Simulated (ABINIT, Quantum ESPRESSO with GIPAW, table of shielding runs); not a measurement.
# Shieldings in TlBr in space group Pm-3m from a nuclear dipole's orbital moment, part 2 of 2

Aim: the absolute shielding of each site of TlBr in space group Pm-3m by linear response (GIPAW) and by the converse method, at several levels.

ABINIT 10.8.3 and Quantum ESPRESSO with GIPAW.

So far: Set-up; GIPAW: ground state; GIPAW: response.

## 4. Converse method: dipole on Tl1; PBE, zora 0, 18 Ha, 6×6×6 (shifted)

Level of this step: DFT, PBE, plane-wave PAW (JTH 2.0), scalar-relativistic datasets, non-relativistic dipole terms (zora 0), shielding from the orbital moment that a nuclear dipole induces (ABINIT).

A nuclear dipole of one atomic unit is put on one atom. The ground state with the dipole is followed by the k-derivatives of the wave functions, and the induced orbital moment, with its sign turned, is the shielding tensor applied to the dipole's direction; the site's symmetry gives the rest. The dipole breaks time reversal, so the whole zone is sampled. JTH 2.0 datasets hold the cores' Lamb term.

The input, run.abi:

```
ndtset 2
acell 3*1.0 Angstrom
rprim
  3.98000000 0.00000000 0.00000000
  0.00000000 3.98000000 0.00000000
  0.00000000 0.00000000 3.98000000
natom 2
ntypat 2
znucl 81 35
typat 1 2
xred
  0.00000000 0.00000000 0.00000000
  0.50000000 0.50000000 0.50000000
pseudos "Tl_PBE_JTH.xml, Br_PBE_JTH.xml"
ecut 18
pawecutdg 36
pawovlp -1
kptopt 3
ngkpt 6 6 6
nshiftk 1
shiftk 0.5 0.5 0.5
nband 10
occopt 1
nsym 1
symmorphi 0
istwfk *1
chkprim 0
chksymbreak 0
chksymtnons 0
optforces 0
optstress 0
pawcpxocc 2
usexcnhat 0
paral_atom 0
paral_kgb 0
prtden 0
prteig 0
prtebands 0
prtgsr 0
natnd 1
iatnd 1
atndlist 1 0 0
tolvrs1 1d-11
nstep1 50
rfddk2 1
rfdir2 1 1 1
iscf2 -3
getwfk2 -1
orbmag2 2
tolwfr2 1d-18
nstep2 30
prtwf2 0
```

On the command line:

```bash
abinit run.abi > log
```

Numbers of over 12 decimals in the logs are rounded to 6 here.

What it wrote:

```text
DATASET    1 : space group P1 (#  1); Bravais aP (primitive triclinic)
[...]
Values of the parameters that define the memory need for DATASET  1.
     intxc =       0    ionmov =       0      iscf =      17    lmnmax =      18
     lnmax =       6     mgfft =      30  mpssoang =       3    mqgrid =    3001
     natom =       2  nloc_mem =       2    nspden =       1   nspinor =       1
    nsppol =       1      nsym =       1    n1xccc =       1    ntypat =       2
    occopt =       1   xclevel =       2
       mpw =        1562          nfft =       27000          nkpt =         216
 PAW method is used; the additional fine FFT grid is defined by:
   mgfftf=        45    nfftf =     91125
[...]
DATASET    2 : space group P1 (#  1); Bravais aP (primitive triclinic)
[...]
Values of the parameters that define the memory need for DATASET  2 (RF).
     intxc =       0      iscf =      -3    lmnmax =      18     lnmax =       6
     mgfft =      30  mpssoang =       3    mqgrid =    3001     natom =       2
  nloc_mem =       2    nspden =       1   nspinor =       1    nsppol =       1
      nsym =       1    n1xccc =       1    ntypat =       2    occopt =       1
   xclevel =       2
      nfft =       27000          nkpt =         216
[...]
acell      1.8897261259E+00  1.8897261259E+00  1.8897261259E+00 Bohr
              amu      2.04383300E+02  7.99040000E+01
         atndlist      1.0000000000E+00  0.0000000000E+00  0.0000000000E+00
[...]
ecut      1.80000000E+01 Hartree
           getwfk1          0
           getwfk2         -1
            iatnd        1    0
             iscf1         17
             iscf2         -3
              ixc     -101130
           jdtset        1    2
     [kpt list left out]
           kptopt           3
         kptrlatt        6    0    0      0    6    0      0    0    6
[...]
natnd           1
            natom           2
            nband          10
           ndtset           2
            ngfft          30      30      30
          ngfftdg          45      45      45
             nkpt         216
            nstep1         50
            nstep2         30
             nsym           1
           ntypat           2
        nucdipmom      1.0000000000E+00  0.0000000000E+00  0.0000000000E+00
[...]
occ      2.000000  2.000000  2.000000  2.000000  2.000000  2.000000
[...]
optforces           0
        optstress           0
           orbmag1          0
           orbmag2          2
        pawcpxocc           2
        pawecutdg      3.60000000E+01 Hartree
          pawovlp     -1.0000000000E+00
[...]
rfddk1          0
            rfddk2          1
            rprim      3.9800000000E+00  0.0000000000E+00  0.0000000000E+00
[...]
shiftk      5.00000000E-01  5.00000000E-01  5.00000000E-01
          spgroup           1
        symmorphi           0
           tolvrs1     1.00000000E-11
           tolvrs2     0.00000000E+00
           tolwfr1     0.00000000E+00
           tolwfr2     1.00000000E-18
            typat      1  2
        usexcnhat           0
           useylm           1
     [wtk list left out]
[...]
xred      0.0000000000E+00  0.0000000000E+00  0.0000000000E+00
[...]
znucl       81.00000   35.00000
[...]
dimensions: {natom: 2, nkpt: 216, mband: 10, nsppol: 1, nspinor: 1, nspden: 1, mpw: 1562, }
cutoff_energies: {ecut:  18.0, pawecutdg:  36.0, }
electrons: {nelect:   2.00000000E+01, charge:   0.00000000E+00, occopt:   1.00000000E+00, tsmear:   1.00000000E-02, }
[...]
Unit cell volume ucvol=  4.2544735E+02 bohr^3
[...]
Coarse grid specifications (used for wave-functions):
[...]
Fine grid specifications (used for densities):
[...]
1.05248390E+03                                ecore*ucvol(ha*bohr**3)
[...]
solver: {iscf: 17, nstep: 50, nline: 4, wfoptalg: 10, }
tolerances: {tolvrs: 1.00E-11, }
[...]
ETOT  1  -64.075457925869    -6.408E+01 9.837E-01 3.468E+00
 ETOT  2  -64.948295852854    -8.728E-01 4.132E-01 5.570E+00
 ETOT  3  -64.918544850070     2.975E-02 1.953E-02 2.213E+00
 ETOT  4  -64.909127130012     9.418E-03 8.031E-04 1.183E+00
 ETOT  5  -64.903087297578     6.040E-03 2.488E-04 5.730E-01
 ETOT  6  -64.897601712736     5.486E-03 9.848E-04 4.045E-02
 ETOT  7  -64.897653220747    -5.151E-05 5.814E-05 5.209E-03
 ETOT  8  -64.897642464440     1.076E-05 2.043E-05 7.445E-04
 ETOT  9  -64.897646260885    -3.796E-06 7.698E-06 9.910E-04
 ETOT 10  -64.897639926793     6.334E-06 1.952E-06 2.749E-05
 ETOT 11  -64.897640703848    -7.771E-07 8.508E-07 2.037E-05
 ETOT 12  -64.897640715979    -1.213E-08 2.757E-08 8.115E-06
 ETOT 13  -64.897640695699     2.028E-08 1.392E-08 2.621E-06
 ETOT 14  -64.897640681961     1.374E-08 4.142E-09 1.240E-07
 ETOT 15  -64.897640683221    -1.259E-09 5.209E-10 6.238E-08
 ETOT 16  -64.897640683079     1.415E-10 1.146E-10 2.541E-08
 ETOT 17  -64.897640683138    -5.910E-11 2.271E-11 6.873E-10
[...]
f-sum rule ratio=    6.8123012847E-01
 Expectation of eigenvalue derivatives (hartree) for nkpt= 216  k points:
  (in case of degenerate eigenvalues, averaged derivative)
 [levels by k-point left out]

 Nine components of 2nd-order total energy (hartree) are
 1,2,3: 0th-order hamiltonian combined with 1st-order wavefunctions
     kin0=   2.41573129E+01 eigvalue=   1.63011517E+00  local=  -1.54009166E+01  nclr dpl0=  -1.40640360E-07
 4,5,6: 1st-order hamiltonian combined with 1st and 0th-order wfs
     kin1=  -1.90173367E+01  Hartree=   0.00000000E+00     xc=   0.00000000E+00  nclr dpl1=   0.00000000E+00
 7,8,9: eventually, occupation + non-local contributions
    edocc=   0.00000000E+00     enl0=   3.96443426E+00   enl1=  -9.82225938E+00
 10: eventually, PAW "on-site" Hxc contribution: epaw1=   0.00000000E+00
 1-10 gives the relaxation energy (to be shifted if some occ is /=2.0)
   erelax=  -1.44886505E+01
 11 Contribution from 1st-order change of wavefunctions overlap
 eovl1 =  -6.88524216E-02
  No Ewald or frozen-wf contrib.: the relaxation energy is the total one
 2DEtotal=   -0.1448865047E+02 Ha. Also 2DEtotal=   -0.394256264235E+03 eV
    (  non-var. 2DEtotal :   -1.4488650477E+01 Ha)
[...]
symkpt : not enough symmetry to change the number of k points.

 Initialisation of the first-order wave-functions :
  ireadwf=   0
[...]
solver: {iscf: -3, nstep: 30, nline: 4, wfoptalg: 10, }
tolerances: {tolwfr: 1.00E-18, }
[...]
At SCF step   20   max residual=  9.98E-19 < tolwfr=  1.00E-18 =>converged.
[...]
----iterations are completed or convergence reached----
[...]
f-sum rule ratio=    6.8123013944E-01
 Expectation of eigenvalue derivatives (hartree) for nkpt= 216  k points:
  (in case of degenerate eigenvalues, averaged derivative)
 [levels by k-point left out]

 Nine components of 2nd-order total energy (hartree) are
 1,2,3: 0th-order hamiltonian combined with 1st-order wavefunctions
     kin0=   2.41573472E+01 eigvalue=   1.63009236E+00  local=  -1.54009309E+01  nclr dpl0=  -8.63853229E-08
 4,5,6: 1st-order hamiltonian combined with 1st and 0th-order wfs
     kin1=  -1.90173370E+01  Hartree=   0.00000000E+00     xc=   0.00000000E+00  nclr dpl1=  -3.05392892E-11
 7,8,9: eventually, occupation + non-local contributions
    edocc=   0.00000000E+00     enl0=   3.96443911E+00   enl1=  -9.82226370E+00
 10: eventually, PAW "on-site" Hxc contribution: epaw1=   0.00000000E+00
 1-10 gives the relaxation energy (to be shifted if some occ is /=2.0)
   erelax=  -1.44886531E+01
 11 Contribution from 1st-order change of wavefunctions overlap
 eovl1 =  -6.88527362E-02
  No Ewald or frozen-wf contrib.: the relaxation energy is the total one
 2DEtotal=   -0.1448865310E+02 Ha. Also 2DEtotal=   -0.394256335663E+03 eV
    (  non-var. 2DEtotal :   -1.4488653102E+01 Ha)
[...]
symkpt : not enough symmetry to change the number of k points.

 Initialisation of the first-order wave-functions :
  ireadwf=   0
[...]
solver: {iscf: -3, nstep: 30, nline: 4, wfoptalg: 10, }
tolerances: {tolwfr: 1.00E-18, }
[...]
ETOT 11  -14.488653022141     -8.012E-11 1.318E-11 0.000E+00
 ETOT 12  -14.488653022152     -1.075E-11 2.276E-12 0.000E+00
 ETOT 13  -14.488653022154     -1.471E-12 3.375E-13 0.000E+00
 ETOT 14  -14.488653022154     -1.084E-13 5.851E-14 0.000E+00
 ETOT 15  -14.488653022154     -7.105E-15 8.756E-15 0.000E+00
 ETOT 16  -14.488653022154     -1.954E-14 1.525E-15 0.000E+00
 ETOT 17  -14.488653022154     -7.105E-15 2.297E-16 0.000E+00
 ETOT 18  -14.488653022154     -4.263E-14 4.012E-17 0.000E+00
 ETOT 19  -14.488653022154     -1.066E-14 6.071E-18 0.000E+00
 ETOT 20  -14.488653022154      2.842E-14 9.981E-19 0.000E+00

 At SCF step   20   max residual=  9.98E-19 < tolwfr=  1.00E-18 =>converged.
[...]
----iterations are completed or convergence reached----
[...]
f-sum rule ratio=    6.8123013905E-01
 Expectation of eigenvalue derivatives (hartree) for nkpt= 216  k points:
  (in case of degenerate eigenvalues, averaged derivative)
 [levels by k-point left out]

 Nine components of 2nd-order total energy (hartree) are
 1,2,3: 0th-order hamiltonian combined with 1st-order wavefunctions
     kin0=   2.41573470E+01 eigvalue=   1.63009233E+00  local=  -1.54009308E+01  nclr dpl0=  -8.63852893E-08
 4,5,6: 1st-order hamiltonian combined with 1st and 0th-order wfs
     kin1=  -1.90173370E+01  Hartree=   0.00000000E+00     xc=   0.00000000E+00  nclr dpl1=  -3.06292103E-11
 7,8,9: eventually, occupation + non-local contributions
    edocc=   0.00000000E+00     enl0=   3.96443907E+00   enl1=  -9.82226356E+00
 10: eventually, PAW "on-site" Hxc contribution: epaw1=   0.00000000E+00
 1-10 gives the relaxation energy (to be shifted if some occ is /=2.0)
   erelax=  -1.44886530E+01
 11 Contribution from 1st-order change of wavefunctions overlap
 eovl1 =  -6.88527346E-02
  No Ewald or frozen-wf contrib.: the relaxation energy is the total one
 2DEtotal=   -0.1448865302E+02 Ha. Also 2DEtotal=   -0.394256333570E+03 eV
    (  non-var. 2DEtotal :   -1.4488653025E+01 Ha)
[...]
Orbital magnetic moment computed with DFPT derivative wavefunctions

 Orbital magnetic moment, Cartesian directions :
 -9.08371909E-03 -6.85398279E-10 -4.10117542E-09

 Chern vector, Cartesian directions :
 -2.85334233E-07 -7.22050512E-12  1.18920698E-10

 Orbital magnetic moment, term-by-term breakdown :
     rho(1) CC :  -5.25871133E-03 -7.72154476E-10  1.68762072E-09
    rho(1) VV1 :  -1.07028987E-04  1.13466625E-09 -1.16821317E-09
    rho(1) VV2 :   1.94954300E-06 -1.88345141E-10 -4.28037700E-10
     rho(0) NL :   2.51868095E-03 -9.84640973E-10 -2.27666122E-09
   <L_R> terms :   4.77929753E-03  1.25084289E-10 -1.91583150E-09
 <A0.An> terms :  -1.43719299E-04 -8.22457458E-15 -5.25602274E-14
    Lamb terms :  -1.08741875E-02  0.00000000E+00  0.00000000E+00
 Chern vector, term-by-term breakdown :
  Ch CC :   4.96526094E-07  1.09510291E-12  1.15053336E-10
 Ch vv1 :  -7.81860327E-07 -8.31560802E-12  3.86736148E-12
 Ch vv2 :   2.91167576E-21 -2.30310751E-21 -5.45987662E-21
[...]
---- first-order wavefunction calculations are completed ----

 respfn : d/dk was computed, but no 2DTE, so no DDB output.

== END DATASET(S) ==

[key lines of the parts left out:]
Total energy DC (eV): -6.21849780923524E+05
```

Along the dipole the shielding is 9083.7 ppm. The Chern vector, which should vanish, has length 2.9e-07. In mesh series on salts like this, lengths over 2.5e-7 went with errors from several ppm on light ions to many hundreds on heavy ones, so the run counts as not converged.

## 5. Converse method: dipole on Tl1; PBE, zora 0, 18 Ha, 4×4×4 (shifted)

Against the first converse run the mesh is changed, to see how fast the orbital moment converges.

run.abi: that of step 4 with these lines changed.

```diff
@@ -18,3 +18,3 @@
 kptopt 3
-ngkpt 6 6 6
+ngkpt 4 4 4
 nshiftk 1
```

On the command line:

```bash
abinit run.abi > log
```

What it wrote:

```text
[... set-up and SCF cycles left out ...]

 Orbital magnetic moment computed with DFPT derivative wavefunctions

 Orbital magnetic moment, Cartesian directions :
 -9.00850332E-03  2.54379235E-09 -1.11414813E-10

 Chern vector, Cartesian directions :
  6.61368780E-06  7.30203659E-11  1.03932409E-10

 Orbital magnetic moment, term-by-term breakdown :
     rho(1) CC :  -5.18549992E-03  2.20973797E-09  1.15535078E-09
    rho(1) VV1 :  -1.08222809E-04 -9.05841111E-10 -1.27692947E-09
    rho(1) VV2 :   1.95488885E-06 -7.34046070E-11 -1.90596149E-10
     rho(0) NL :   2.52173297E-03 -1.78142503E-09 -3.65007790E-11
   <L_R> terms :   4.77943698E-03  3.09476828E-09  2.37266150E-10
 <A0.An> terms :  -1.43717937E-04 -4.31505043E-14 -5.34410138E-15
    Lamb terms :  -1.08741875E-02  0.00000000E+00  0.00000000E+00
 Chern vector, term-by-term breakdown :
  Ch CC :   7.38450439E-06  5.88031168E-11  1.12873582E-10
 Ch vv1 :  -7.70816586E-07  1.42172491E-11 -8.94117265E-12
 Ch vv2 :   6.68361935E-22 -2.44364387E-20  1.76085404E-20
[...]
---- first-order wavefunction calculations are completed ----

 respfn : d/dk was computed, but no 2DTE, so no DDB output.

== END DATASET(S) ==
```

Along the dipole the shielding is 9008.5 ppm. The Chern vector, which should vanish, has length 6.6e-06. In mesh series on salts like this, lengths over 2.5e-7 went with errors from several ppm on light ions to many hundreds on heavy ones, so the run counts as not converged.

## 6. Converse method: dipole on Tl1; LDA, zora 0, 18 Ha, 4×4×4 (shifted)

Against the PBE run at zora 0 on the same mesh, the functional is changed.

run.abi: that of step 5 with these lines changed.

```diff
@@ -13,3 +13,3 @@
   0.50000000 0.50000000 0.50000000
-pseudos "Tl_PBE_JTH.xml, Br_PBE_JTH.xml"
+pseudos "Tl_LDA_JTH.xml, Br_LDA_JTH.xml"
 ecut 18
```

On the command line:

```bash
abinit run.abi > log
```

What it wrote:

```text
[... set-up and SCF cycles left out ...]

 Orbital magnetic moment computed with DFPT derivative wavefunctions

 Orbital magnetic moment, Cartesian directions :
 -8.82990321E-03  1.78050070E-09  3.21996438E-09

 Chern vector, Cartesian directions :
  8.55429217E-06 -2.95450272E-11  6.90863292E-11

 Orbital magnetic moment, term-by-term breakdown :
     rho(1) CC :  -5.10111480E-03  2.31797430E-09 -1.09882020E-09
    rho(1) VV1 :  -1.10644730E-04  1.59587340E-09  1.03820891E-09
    rho(1) VV2 :   9.34725886E-07  2.04497344E-12 -3.29539707E-10
     rho(0) NL :   2.50350534E-03 -4.17439162E-09 -1.16138223E-09
   <L_R> terms :   4.89068779E-03  2.03903683E-09  4.77150502E-09
 <A0.An> terms :  -1.43528125E-04 -3.71765576E-14 -7.41759852E-15
    Lamb terms :  -1.08697434E-02  0.00000000E+00  0.00000000E+00
 Chern vector, term-by-term breakdown :
  Ch CC :   9.31090103E-06 -1.19873439E-11  7.54039157E-11
 Ch vv1 :  -7.56608859E-07 -1.75576826E-11 -6.31758685E-12
 Ch vv2 :   9.50245235E-19 -5.93866931E-19  3.55328605E-19
[...]
---- first-order wavefunction calculations are completed ----

 respfn : d/dk was computed, but no 2DTE, so no DDB output.

== END DATASET(S) ==
```

Along the dipole the shielding is 8829.9 ppm. The Chern vector, which should vanish, has length 8.6e-06. In mesh series on salts like this, lengths over 2.5e-7 went with errors from several ppm on light ions to many hundreds on heavy ones, so the run counts as not converged.

## 7. Cost against result

The runs with the dipole on the other atom differ from those above in iatnd alone.

| level | dipole on | shielding along it (ppm) | Chern vector |
| --- | --- | --- | --- |
| PBE, zora 0, 18 Ha, 6×6×6 (shifted) | Tl1 | 9083.7 | 2.9e-07 |
| PBE, zora 0, 18 Ha, 6×6×6 (shifted) | Br2 | 1987.1 | 7.5e-06 |
| PBE, zora 0, 18 Ha, 4×4×4 (shifted) | Tl1 | 9008.5 | 6.6e-06 |
| PBE, zora 0, 18 Ha, 4×4×4 (shifted) | Br2 | 2486.9 | 2.8e-05 |
| LDA, zora 0, 18 Ha, 4×4×4 (shifted) | Tl1 | 8829.9 | 8.6e-06 |
| LDA, zora 0, 18 Ha, 4×4×4 (shifted) | Br2 | 2482.7 | 3.7e-05 |

Isotropic shieldings in ppm, all without the macroscopic shape term. Core time is summed over the runs of a row, on shared hosts.

| method | functional | relativity | cutoff | mesh | core time | σ Tl1 | σ Br2 |
| --- | --- | --- | --- | --- | --- | --- | --- |
| GIPAW (in doubt) | PBE | scalar | 65 Ry | 6×6×6 | 15 min | 9096.0 | 1603.4 |
| converse (too coarse for a site) | PBE | zora 0 | 18 Ha | 6×6×6, shifted | – | 9083.7 | 1987.1 |
| converse (too coarse for a site) | PBE | zora 0 | 18 Ha | 4×4×4, shifted | – | 9008.5 | 2486.8 |
| converse (too coarse for a site) | LDA | zora 0 | 18 Ha | 4×4×4, shifted | – | 8829.9 | 2482.7 |

## 8. Outcome

| Property | Result |
| --- | --- |
| σ_iso of 205Tl (Tl1), GIPAW, in doubt | 9096.0 ppm |
| σ_iso of 205Tl (Tl1), converse, zora 0, not converged | 9083.7 ppm |
| σ_iso of 81Br (Br2), GIPAW, in doubt | 1603.4 ppm |
| σ_iso of 81Br (Br2), converse, zora 0, not converged | 1987.1 ppm |

On the finest mesh the Chern vector is over 2.5e-7 for the dipole on Br2 and Tl1, so the converse value there is not converged with mesh or cutoff. The converse values lie -12.3 ppm (Tl1) and +383.7 ppm (Br2) from GIPAW's, which are in doubt themselves. The two sets of PAW files freeze different cores on Br2 (2721 against 3103 ppm), so valence and core share the total differently. GIPAW's own mesh and cutoff were not varied. From mesh 4×4×4, shifted to 6×6×6, shifted the converse values move by +75.2 ppm (Tl1) and -499.7 ppm (Br2). LDA in place of PBE moves Tl1 by -178.6 ppm and Br2 by -4.2 ppm. The mesh is too coarse for a site at least, so part of that may be mesh error. The GIPAW run fails our soundness test (its mesh may be too coarse for these ions, by the f-sum rule or their weight), so its values are no yardstick here and agreement or difference proves little. GIPAW's log warns of levels that differ between two diagonalisations, on empty bands alone, which the response doesn't use. pw.x replaced augmentation functions and says that this moves results, a possible part of the difference between the programs. This build of gipaw.x prints that it isn't audited and that its numbers are no references by themselves. No run here holds spin-orbit coupling, which is large on these heavy atoms and reaches their neighbours. Atoms are fixed at the given structure, with no thermal motion. The shape term of a sphere, left out, would add about 15 ppm to every shielding, by GIPAW's valence susceptibility.

[Banner, clock, file and dataset-listing lines were taken out of the logs.]

[Logs are printed without paths, hosts, clocks, repeated set-up lines and the standing remarks that a program may print on its own settings, such as how far it seeks lower states.]

[Hosts, paths, dates, database ids (printed as entryN), source tags and the programs' standing remarks are cut or masked in the printed files.]

[This study's Quantum ESPRESSO runs used a patched development version (8.0dev).]
